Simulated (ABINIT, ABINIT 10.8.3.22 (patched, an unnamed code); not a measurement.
# How the form of the self-energy moves the gap of MgS (F-43m)

Wanted: the gap of MgS (F-43m) under several approximations, with cost.

Main program and level: ABINIT 10.8.3.22 (patched build); LDA and many-body steps on it, plane waves.

## Step 1: Starting point

The structure is cubic, space group F-43m (No. 216). The conventional cell has a = 5.666 Å, b = 5.666 Å, c = 5.666 Å, α = 90.00°, β = 90.00°, γ = 90.00°. Mg has 4 S at 2.45 Å nearest. Nearest to S lie 4 Mg at 2.45 Å. Farther neighbours and most contacts between anions are not listed.

The cell and positions are those that the Materials Project relaxed with its own functionals (PBE, PBE+U or r2SCAN), kept fixed. This is not the form that MgS usually takes at ambient conditions.

## Step 2: Empty states on the mesh, 4×4×4 mesh, 89 bands

This step: ABINIT 10.8.3.22 (patched build); DFT, LDA, plane waves, norm-conserving pseudopotentials.

The sums over transitions need many empty states on a uniform mesh; this step solves for them.

The input, run.abi:

```
acell 3*1.0 Angstrom
rprim 
  -0.000000000000 2.833120046800 2.833120046800
  2.833120046800 -0.000000000000 2.833120046800
  2.833120046800 2.833120046800 -0.000000000000
ntypat 2
znucl 12 16
natom 2
typat 1 2
xred 
  0.000000000000 0.000000000000 0.000000000000
  0.750000000000 0.750000000000 0.750000000000
pp_dirpath "pseudos"
pseudos "Mg.upf, S.upf"
ecut 38
ngkpt 4 4 4
nshiftk 1
shiftk 0 0 0
kptopt 1
chksymbreak 0
iscf -2
irdden 1
istwfk *1
nband 89
nbdbuf 8
tolwfr 1e-09
nstep 60
prtvol 0
indata_prefix "in"
outdata_prefix "out"
tmpdata_prefix "tmp"
```

Command:

```console
> abinit run.abi > log
```

Numbers of over 12 decimals in the logs are rounded to 6 here.

Output:

```text
.Version 10.8.3.22 of ABINIT. v10.8.2 released Aug 2026.

 Symmetries : space group F-4 3 m (#216); Bravais cF (face-center cubic)
[... echo of the input left out ...]
== DATASET  1 ==================================================================
-   mpi_nproc: 1, omp_nthreads: -1 (-1 if OMP is not activated)

--- !DatasetInfo
iteration_state: {dtset: 1, }
dimensions: {natom: 2, nkpt: 8, mband: 89, nsppol: 1, nspinor: 1, nspden: 1, mpw: 3479, }
cutoff_energies: {ecut:  38.0, pawecutdg:  -1.0, }
[...]
2.59960    2.64356    2.68157    2.68157    2.68157    2.81708    2.81708    2.81708
   2.94385    2.94385    2.94385    2.99406    2.99406    3.01621    3.01621    3.01621
   3.09984
 prteigrs : prtvol=0 or 1, do not print more k-points.

== END DATASET(S) ==============================================================
================================================================================

 -outvars: echo values of variables after computation  --------
            nband          89
             nkpt           8
          spgroup         216
 [... the other variables as echoed above ...]

 Calculation completed.
```

Run time: 55 s. Hardware: 1 MPI rank of Arm Neoverse V1, shared host; peak memory 0.1 GiB.

Numbers from this step:

```yaml
gap: 3.165 eV
k_of_the_valence_top: 0, 0, 0
k_of_the_conduction_bottom: 0, 0, 0
least_direct_gap: 3.165 eV
k_points_computed: 8
lowest_point_of_the_top_converged_band_above_the_valence_top: 71.2669 eV
```

On this mesh the gap is 3.165 eV.

The density comes from a self-consistent run that is not shown.

## Step 3: Screening, 4×4×4 mesh, 38 bands, screening to 114.3 eV

The RPA dielectric matrix is built and inverted for each q.

This step: RPA screening on LDA, plane waves, norm-conserving pseudopotentials.

Edit run.abi of step 2 so:

```diff
@@ -20,10 +20,11 @@
 chksymbreak 0
-iscf -2
-irdden 1
 istwfk *1
-nband 89
-nbdbuf 8
-tolwfr 1e-09
-nstep 60
-prtvol 0
+occopt 1
+irdwfk 1
+optdriver 3
+nband 38
+ecuteps 4.2
+inclvkb 2
+awtr 1
+symchi 1
 indata_prefix "in"
```

Command:

```console
> abinit run.abi > log
```

Output:

```text
.Version 10.8.3.22 of ABINIT. v10.8.2 released Aug 2026.

 Symmetries : space group F-4 3 m (#216); Bravais cF (face-center cubic)
[... echo of the input left out ...]
== DATASET  1 ==================================================================
-   mpi_nproc: 1, omp_nthreads: -1 (-1 if OMP is not activated)

--- !DatasetInfo
iteration_state: {dtset: 1, }
dimensions: {natom: 2, nkpt: 8, mband: 38, nsppol: 1, nspinor: 1, nspden: 1, mpw: 3479, }
cutoff_energies: {ecut:  38.0, pawecutdg:  -1.0, }
electrons: {nelect:   1.60000000E+01, charge:   0.00000000E+00, occopt:   1.00000000E+00, tsmear:   1.00000000E-02, }

 SCREENING: Calculation of the susceptibility and dielectric matrices

 Based on a program developped by R.W. Godby, V. Olevano, G. Onida, and L. Reining.
 Incorporated in ABINIT by V. Olevano, G.-M. Rignanese, and M. Torrent.
.Using double precision arithmetic ; gwpc =  8

[... cell and pseudopotentials left out ...]
--------------------------------------------------------------------------------

 ==== K-mesh for the wavefunctions ====
 Number of points in the irreducible wedge :     8
[... list of points left out ...]
 Together with 24 symmetry operations and time-reversal symmetry
 yields    64 points in the full Brillouin Zone.

 ==== Q-mesh for the screening function ====
 Number of points in the irreducible wedge :     8
[... list of points left out ...]
 Together with 24 symmetry operations and time-reversal symmetry
 yields    64 points in the full Brillouin Zone.

 setmesh: FFT mesh size selected  =    27x   27x   27
          total number of points  =        19683

 vcoul_init : cutoff-mode = AUXILIARY_FUNCTION
 q-points for optical limit:   1
     1)      0.000010    0.000020    0.000030

- screening: taking advantage of time-reversal symmetry
- Maximum band index for partially occupied states nbvw = 8
- Remaining bands to be divided among processors   nbcw = 30
- Number of bands treated by each node ~30

 Number of electrons calculated from density =   16.0000; Expected =   16.0000
 average of density, n =  0.052131
 r_s =    1.6606
 omega_plasma =   22.0244 [eV]

 calculating chi0 at frequencies [eV] :
  1    0.000000E+00    0.000000E+00
  2    0.000000E+00    2.202444E+01

--------------------------------------------------------------------------------
  q-point number  1        q = ( 0.000000, 0.000000, 0.000000) [r.l.u.]
--------------------------------------------------------------------------------
[... chi0 elements left out ...]
 For q-point:  0.000010 0.000020 0.000030
  dielectric constant =   4.3662
  dielectric constant without local fields =   5.1451

  Average fulfillment of the sum rule on Im[epsilon] for q-point    1 :     37.93  [%]
[... wings left out ...]
  q-point number  2        q = ( 0.250000, 0.000000, 0.000000) [r.l.u.]
--------------------------------------------------------------------------------
[... chi0 elements left out ...]
  Average fulfillment of the sum rule on Im[epsilon] for q-point    2 :     49.92  [%]

 [... 6 further q-points ...]
```

Wall time 16 s (1 MPI rank); peak memory 0.18 GiB.

This step gave:

| Quantity | Value |
| --- | --- |
| ε∞ with local fields, on this mesh, along the program's q direction | 4.366 |
| the same without local fields | 5.145 |
| plasma frequency | 22.02 eV |
| plane waves in the screening matrix | 137 |

Local fields lower ε∞ by 15 %. On a Γ-centred mesh this coarse the value itself is usually too large, while a short band sum pulls it down.

## Step 4: G0W0, Godby-Needs plasmon pole

The self-energy is evaluated for the states that the input lists, and the levels follow from it, in one-shot runs by the linearised quasiparticle equation.

This step: G0W0 on LDA, plane waves, norm-conserving pseudopotentials.

Edit run.abi of step 3 so:

```diff
@@ -23,8 +23,15 @@
 irdwfk 1
-optdriver 3
+optdriver 4
 nband 38
+gwcalctyp 0
+ecutsigx 38
+symsigma 1
+nkptgw 1
+kptgw 
+  0.0000000000 0.0000000000 0.0000000000
+bdgw 
+  6 12
 ecuteps 4.2
-inclvkb 2
-awtr 1
-symchi 1
+irdscr 1
+ppmodel 1
 indata_prefix "in"
```

Command:

```console
> abinit run.abi > log
```

Output:

```text
.Version 10.8.3.22 of ABINIT. v10.8.2 released Aug 2026.

 Symmetries : space group F-4 3 m (#216); Bravais cF (face-center cubic)
[... echo of the input left out ...]
== DATASET  1 ==================================================================
-   mpi_nproc: 1, omp_nthreads: -1 (-1 if OMP is not activated)

--- !DatasetInfo
iteration_state: {dtset: 1, }
dimensions: {natom: 2, nkpt: 8, mband: 38, nsppol: 1, nspinor: 1, nspden: 1, mpw: 3479, }
cutoff_energies: {ecut:  38.0, pawecutdg:  -1.0, }
electrons: {nelect:   1.60000000E+01, charge:   0.00000000E+00, occopt:   1.00000000E+00, tsmear:   1.00000000E-02, }

 SIGMA: Calculation of the GW corrections

 Based on a program developped by R.W. Godby, V. Olevano, G. Onida, and L. Reining.
 Incorporated in ABINIT by V. Olevano, G.-M. Rignanese, and M. Torrent.
.Using double precision arithmetic ; gwpc =  8

[... cell and pseudopotentials left out ...]
--------------------------------------------------------------------------------

 ==== K-mesh for the wavefunctions ====
 Number of points in the irreducible wedge :     8
[... list of points left out ...]
 Together with 24 symmetry operations and time-reversal symmetry
 yields    64 points in the full Brillouin Zone.

 ==== Q-mesh for screening function ====
 Number of points in the irreducible wedge :     8
[... list of points left out ...]
 Together with 24 symmetry operations and time-reversal symmetry
 yields    64 points in the full Brillouin Zone.

 vcoul_init : cutoff-mode = AUXILIARY_FUNCTION
 q-points for optical limit:   1
     1)      0.000010    0.000020    0.000030
 setmesh: FFT mesh size selected  =    45x   45x   45
          total number of points  =        91125

 Number of electrons calculated from density =   16.0000; Expected =   16.0000
 average of density, n =  0.052131
 r_s =    1.6606
 omega_plasma =   22.0244 [eV]

 === KS Band Gaps ===
  >>>> For spin  1
   Minimum direct gap =   3.1654 [eV], located at k-point      :   0.0000  0.0000  0.0000
   Fundamental gap    =   3.1654 [eV], Top of valence bands at :   0.0000  0.0000  0.0000
                                       Bottom of conduction at :   0.0000  0.0000  0.0000
 SIGMA fundamental parameters:
 PLASMON POLE MODEL  1
 number of plane-waves for SigmaX                 3479
 number of plane-waves for SigmaC and W            137
 number of plane-waves for wavefunctions          3479
 number of bands                                    38
 number of independent spin polarizations            1
 number of spinorial components                      1
 number of k-points in IBZ                           8
 number of q-points in IBZ                           8
 number of symmetry operations                      24
 number of k-points in BZ                           64
 number of q-points in BZ                           64
 number of frequencies for dSigma/dE                 9
 frequency step for dSigma/dE [eV]                0.25
 number of omega for Sigma on real axis              0
 max omega for Sigma on real axis  [eV]           0.00
 zcut for avoiding poles [eV]                     0.10

 EPSILON^-1 parameters (SCR file):
 dimension of the eps^-1 matrix on file            137
 dimension of the eps^-1 matrix used               137
 number of plane-waves for wavefunctions          3479
 number of bands                                    38
 number of q-points in IBZ                           8
 number of frequencies                               2
 number of real frequencies                          1
 number of imag frequencies                          1

 matrix elements of self-energy operator (all in [eV])

 Perturbative Calculation

--- !SelfEnergy_ee
iteration_state: {dtset: 1, }
kpoint     : [   0.000,    0.000,    0.000, ]
spin       : 1
KS_gap     :    3.165
QP_gap     :    4.926
Delta_QP_KS:    1.761
data: !SigmaeeData |
     Band     E0 <VxcDFT>   SigX SigC(E0)      Z dSigC/dE  Sig(E)    E-E0       E
        6   1.305 -12.870 -16.221   2.265   0.780  -0.282 -13.717  -0.847   0.458
        7   1.305 -12.870 -16.221   2.265   0.780  -0.282 -13.717  -0.847   0.458
        8   1.305 -12.870 -16.221   2.265   0.780  -0.282 -13.717  -0.847   0.458
        9   4.470  -9.360  -5.069  -3.172   0.817  -0.223  -8.446   0.914   5.384
       10   9.041 -10.175  -4.841  -3.566   0.810  -0.235  -8.744   1.431  10.472
       11   9.041 -10.175  -4.841  -3.566   0.810  -0.235  -8.744   1.431  10.472
       12   9.041 -10.175  -4.841  -3.566   0.810  -0.235  -8.744   1.431  10.472

== END DATASET(S) ==============================================================
================================================================================

 -outvars: echo values of variables after computation  --------
           etotal      0.0000000000E+00
            nband          38
             nkpt           8
          spgroup         216
 [... the other variables as echoed above ...]

 Calculation completed.
```

Elapsed: 4.7 s, on 1 MPI rank; peak memory 0.22 GiB.

Numbers from this step:

```
G0W0 gap on the points computed              : 4.926 eV
starting gap on the mesh                     : 3.165 eV
k of the valence top                         : 0, 0, 0
k of the conduction bottom                   : 0, 0, 0
Z at the valence top                         : 0.78
Z at the conduction bottom                   : 0.817
least direct G0W0 gap on the computed points : 4.926 eV
```

The gap on the mesh goes from 3.17 eV to 4.93 eV, a correction of +1.76 eV.

## Step 5: G0W0, Engel-Farid plasmon pole

Edit run.abi of step 4 so:

```diff
@@ -35,3 +35,3 @@
 irdscr 1
-ppmodel 1
+ppmodel 4
 indata_prefix "in"
```

Command:

```console
> abinit run.abi > log
```

Output:

```text
.Version 10.8.3.22 of ABINIT. v10.8.2 released Aug 2026.

 Symmetries : space group F-4 3 m (#216); Bravais cF (face-center cubic)
[... echo of the input left out ...]
== DATASET  1 ==================================================================
-   mpi_nproc: 1, omp_nthreads: -1 (-1 if OMP is not activated)

--- !DatasetInfo
iteration_state: {dtset: 1, }
dimensions: {natom: 2, nkpt: 8, mband: 38, nsppol: 1, nspinor: 1, nspden: 1, mpw: 3479, }
cutoff_energies: {ecut:  38.0, pawecutdg:  -1.0, }
electrons: {nelect:   1.60000000E+01, charge:   0.00000000E+00, occopt:   1.00000000E+00, tsmear:   1.00000000E-02, }

 SIGMA: Calculation of the GW corrections

 Based on a program developped by R.W. Godby, V. Olevano, G. Onida, and L. Reining.
 Incorporated in ABINIT by V. Olevano, G.-M. Rignanese, and M. Torrent.
.Using double precision arithmetic ; gwpc =  8

[... cell and pseudopotentials left out ...]
--------------------------------------------------------------------------------

 ==== K-mesh for the wavefunctions ====
 Number of points in the irreducible wedge :     8
[... list of points left out ...]
 Together with 24 symmetry operations and time-reversal symmetry
 yields    64 points in the full Brillouin Zone.

 ==== Q-mesh for screening function ====
 Number of points in the irreducible wedge :     8
[... list of points left out ...]
 Together with 24 symmetry operations and time-reversal symmetry
 yields    64 points in the full Brillouin Zone.

 vcoul_init : cutoff-mode = AUXILIARY_FUNCTION
 q-points for optical limit:   1
     1)      0.000010    0.000020    0.000030
 setmesh: FFT mesh size selected  =    45x   45x   45
          total number of points  =        91125

 Number of electrons calculated from density =   16.0000; Expected =   16.0000
[...]
number of q-points in BZ                           64
 number of frequencies for dSigma/dE                 9
 frequency step for dSigma/dE [eV]                0.25
 number of omega for Sigma on real axis              0
 max omega for Sigma on real axis  [eV]           0.00
 zcut for avoiding poles [eV]                     0.10

 EPSILON^-1 parameters (SCR file):
 dimension of the eps^-1 matrix on file            137
 dimension of the eps^-1 matrix used               137
 number of plane-waves for wavefunctions          3479
 number of bands                                    38
 number of q-points in IBZ                           8
 number of frequencies                               2
 number of real frequencies                          1
 number of imag frequencies                          1

 matrix elements of self-energy operator (all in [eV])

 Perturbative Calculation

--- !SelfEnergy_ee
iteration_state: {dtset: 1, }
kpoint     : [   0.000,    0.000,    0.000, ]
spin       : 1
KS_gap     :    3.165
QP_gap     :    4.969
Delta_QP_KS:    1.804
data: !SigmaeeData |
     Band     E0 <VxcDFT>   SigX SigC(E0)      Z dSigC/dE  Sig(E)    E-E0       E
        6   1.305 -12.870 -16.221   2.101   0.799  -0.252 -13.868  -0.999   0.306
        7   1.305 -12.870 -16.221   2.101   0.799  -0.252 -13.868  -0.999   0.306
        8   1.305 -12.870 -16.221   2.101   0.799  -0.252 -13.868  -0.999   0.306
        9   4.470  -9.360  -5.069  -3.324   0.834  -0.200  -8.554   0.805   5.276
       10   9.041 -10.175  -4.841  -3.624   0.828  -0.207  -8.758   1.416  10.457
       11   9.041 -10.175  -4.841  -3.624   0.828  -0.207  -8.758   1.416  10.457
       12   9.041 -10.175  -4.841  -3.624   0.828  -0.207  -8.758   1.416  10.457

== END DATASET(S) ==============================================================
================================================================================

 -outvars: echo values of variables after computation  --------
           etotal      0.0000000000E+00
            nband          38
             nkpt           8
          spgroup         216
 [... the other variables as echoed above ...]

 Calculation completed.
```

Elapsed: 3.4 s, on 1 MPI rank; peak memory 0.22 GiB.

Numbers from this step:

| Property | Result |
| --- | --- |
| G0W0 gap on the points computed | 4.97 eV |
| starting gap on the mesh | 3.165 eV |
| k of the valence top | 0, 0, 0 |
| k of the conduction bottom | 0, 0, 0 |
| Z at the valence top | 0.799 |
| Z at the conduction bottom | 0.834 |
| least direct G0W0 gap on the computed points | 4.97 eV |

Against G0W0 in ABINIT (4×4×4 mesh, 38 bands, screening to 114.3 eV, Godby-Needs plasmon pole), the gap moves by +0.044 eV.

## Step 6: G0W0, Hybertsen-Louie plasmon pole

Edit run.abi of step 5 so:

```diff
@@ -35,3 +35,3 @@
 irdscr 1
-ppmodel 4
+ppmodel 2
 indata_prefix "in"
```

Command:

```console
> abinit run.abi > log
```

Output:

```text
.Version 10.8.3.22 of ABINIT. v10.8.2 released Aug 2026.

 Symmetries : space group F-4 3 m (#216); Bravais cF (face-center cubic)
[... echo of the input left out ...]
== DATASET  1 ==================================================================
-   mpi_nproc: 1, omp_nthreads: -1 (-1 if OMP is not activated)

--- !DatasetInfo
iteration_state: {dtset: 1, }
dimensions: {natom: 2, nkpt: 8, mband: 38, nsppol: 1, nspinor: 1, nspden: 1, mpw: 3479, }
cutoff_energies: {ecut:  38.0, pawecutdg:  -1.0, }
[...]
10   9.041 -10.175  -4.841  -3.860   0.865  -0.156  -8.901   1.274  10.315
       11   9.041 -10.175  -4.841  -3.860   0.865  -0.156  -8.901   1.274  10.315
       12   9.041 -10.175  -4.841  -3.860   0.865  -0.156  -8.901   1.274  10.315

== END DATASET(S) ==============================================================
================================================================================

 -outvars: echo values of variables after computation  --------
           etotal      0.0000000000E+00
            nband          38
             nkpt           8
          spgroup         216
 [... the other variables as echoed above ...]

 Calculation completed.
```

Wall time 5 s (1 MPI rank); peak memory 0.22 GiB.

This step gave:

```yaml
g0w0_gap_on_the_points_computed: 5.083 eV
starting_gap_on_the_mesh: 3.165 eV
k_of_the_valence_top: 0, 0, 0
k_of_the_conduction_bottom: 0, 0, 0
least_direct_g0w0_gap_on_the_computed_points: 5.083 eV
```

Against G0W0 in ABINIT (4×4×4 mesh, 38 bands, screening to 114.3 eV, Godby-Needs plasmon pole), the gap moves by +0.157 eV.

## Step 7: One-shot COHSEX

This step: one-shot COHSEX on LDA, plane waves, norm-conserving pseudopotentials.

Edit run.abi of step 6 so:

```diff
@@ -25,3 +25,3 @@
 nband 38
-gwcalctyp 0
+gwcalctyp 7
 ecutsigx 38
@@ -35,3 +35,2 @@
 irdscr 1
-ppmodel 2
 indata_prefix "in"
```

Command:

```console
> abinit run.abi > log
```

Output:

```text
.Version 10.8.3.22 of ABINIT. v10.8.2 released Aug 2026.

 Symmetries : space group F-4 3 m (#216); Bravais cF (face-center cubic)
[... echo of the input left out ...]
== DATASET  1 ==================================================================
-   mpi_nproc: 1, omp_nthreads: -1 (-1 if OMP is not activated)

--- !DatasetInfo
iteration_state: {dtset: 1, }
dimensions: {natom: 2, nkpt: 8, mband: 38, nsppol: 1, nspinor: 1, nspden: 1, mpw: 3479, }
cutoff_energies: {ecut:  38.0, pawecutdg:  -1.0, }
[...]
10   9.041 -10.175  -4.841  -5.052   1.000   0.000  -9.893   0.281   9.323
       11   9.041 -10.175  -4.841  -5.052   1.000   0.000  -9.893   0.281   9.323
       12   9.041 -10.175  -4.841  -5.052   1.000   0.000  -9.893   0.281   9.323

== END DATASET(S) ==============================================================
================================================================================

 -outvars: echo values of variables after computation  --------
           etotal      0.0000000000E+00
            nband          38
             nkpt           8
          spgroup         216
 [... the other variables as echoed above ...]

 Calculation completed.
```

The job ended after 2.6 s (1 MPI rank; peak memory 0.22 GiB).

This step gave:

```yaml
quasiparticle_gap_on_the_points_computed: 6.129 eV
starting_gap_on_the_mesh: 3.165 eV
k_of_the_valence_top: 0, 0, 0
k_of_the_conduction_bottom: 0, 0, 0
least_direct_quasiparticle_gap_on_the_computed_points: 6.129 eV
```

Against G0W0 in ABINIT (4×4×4 mesh, 38 bands, screening to 114.3 eV, Godby-Needs plasmon pole), the gap moves by +1.203 eV.

(Part 1 of 2 ends here.)

[Paths, hosts, dates, memory and timing lines, banners, echoed tables and standing remarks are left out of the program output.]

[Logs are printed without paths, hosts, clocks, repeated set-up lines and the standing remarks that a program may print on its own settings, such as how far it seeks lower states.]

[Runs of the session that timed out or met a known fault of the program may be left out.]

[Hosts, paths, dates, database ids (printed as entryN), source tags and the programs' standing remarks are cut or masked in the printed files.]

[G0W0 gaps are taken among the corrected bands and points alone; a level outside them can change the order at an edge.]

[Where the unnamed code stands beside ABINIT at settings called matched, ABINIT's density can come from a denser mesh and the files from another edition; pairs whose starting gaps differed by over 0.03 eV were left out, so agreement reads better than it is.]
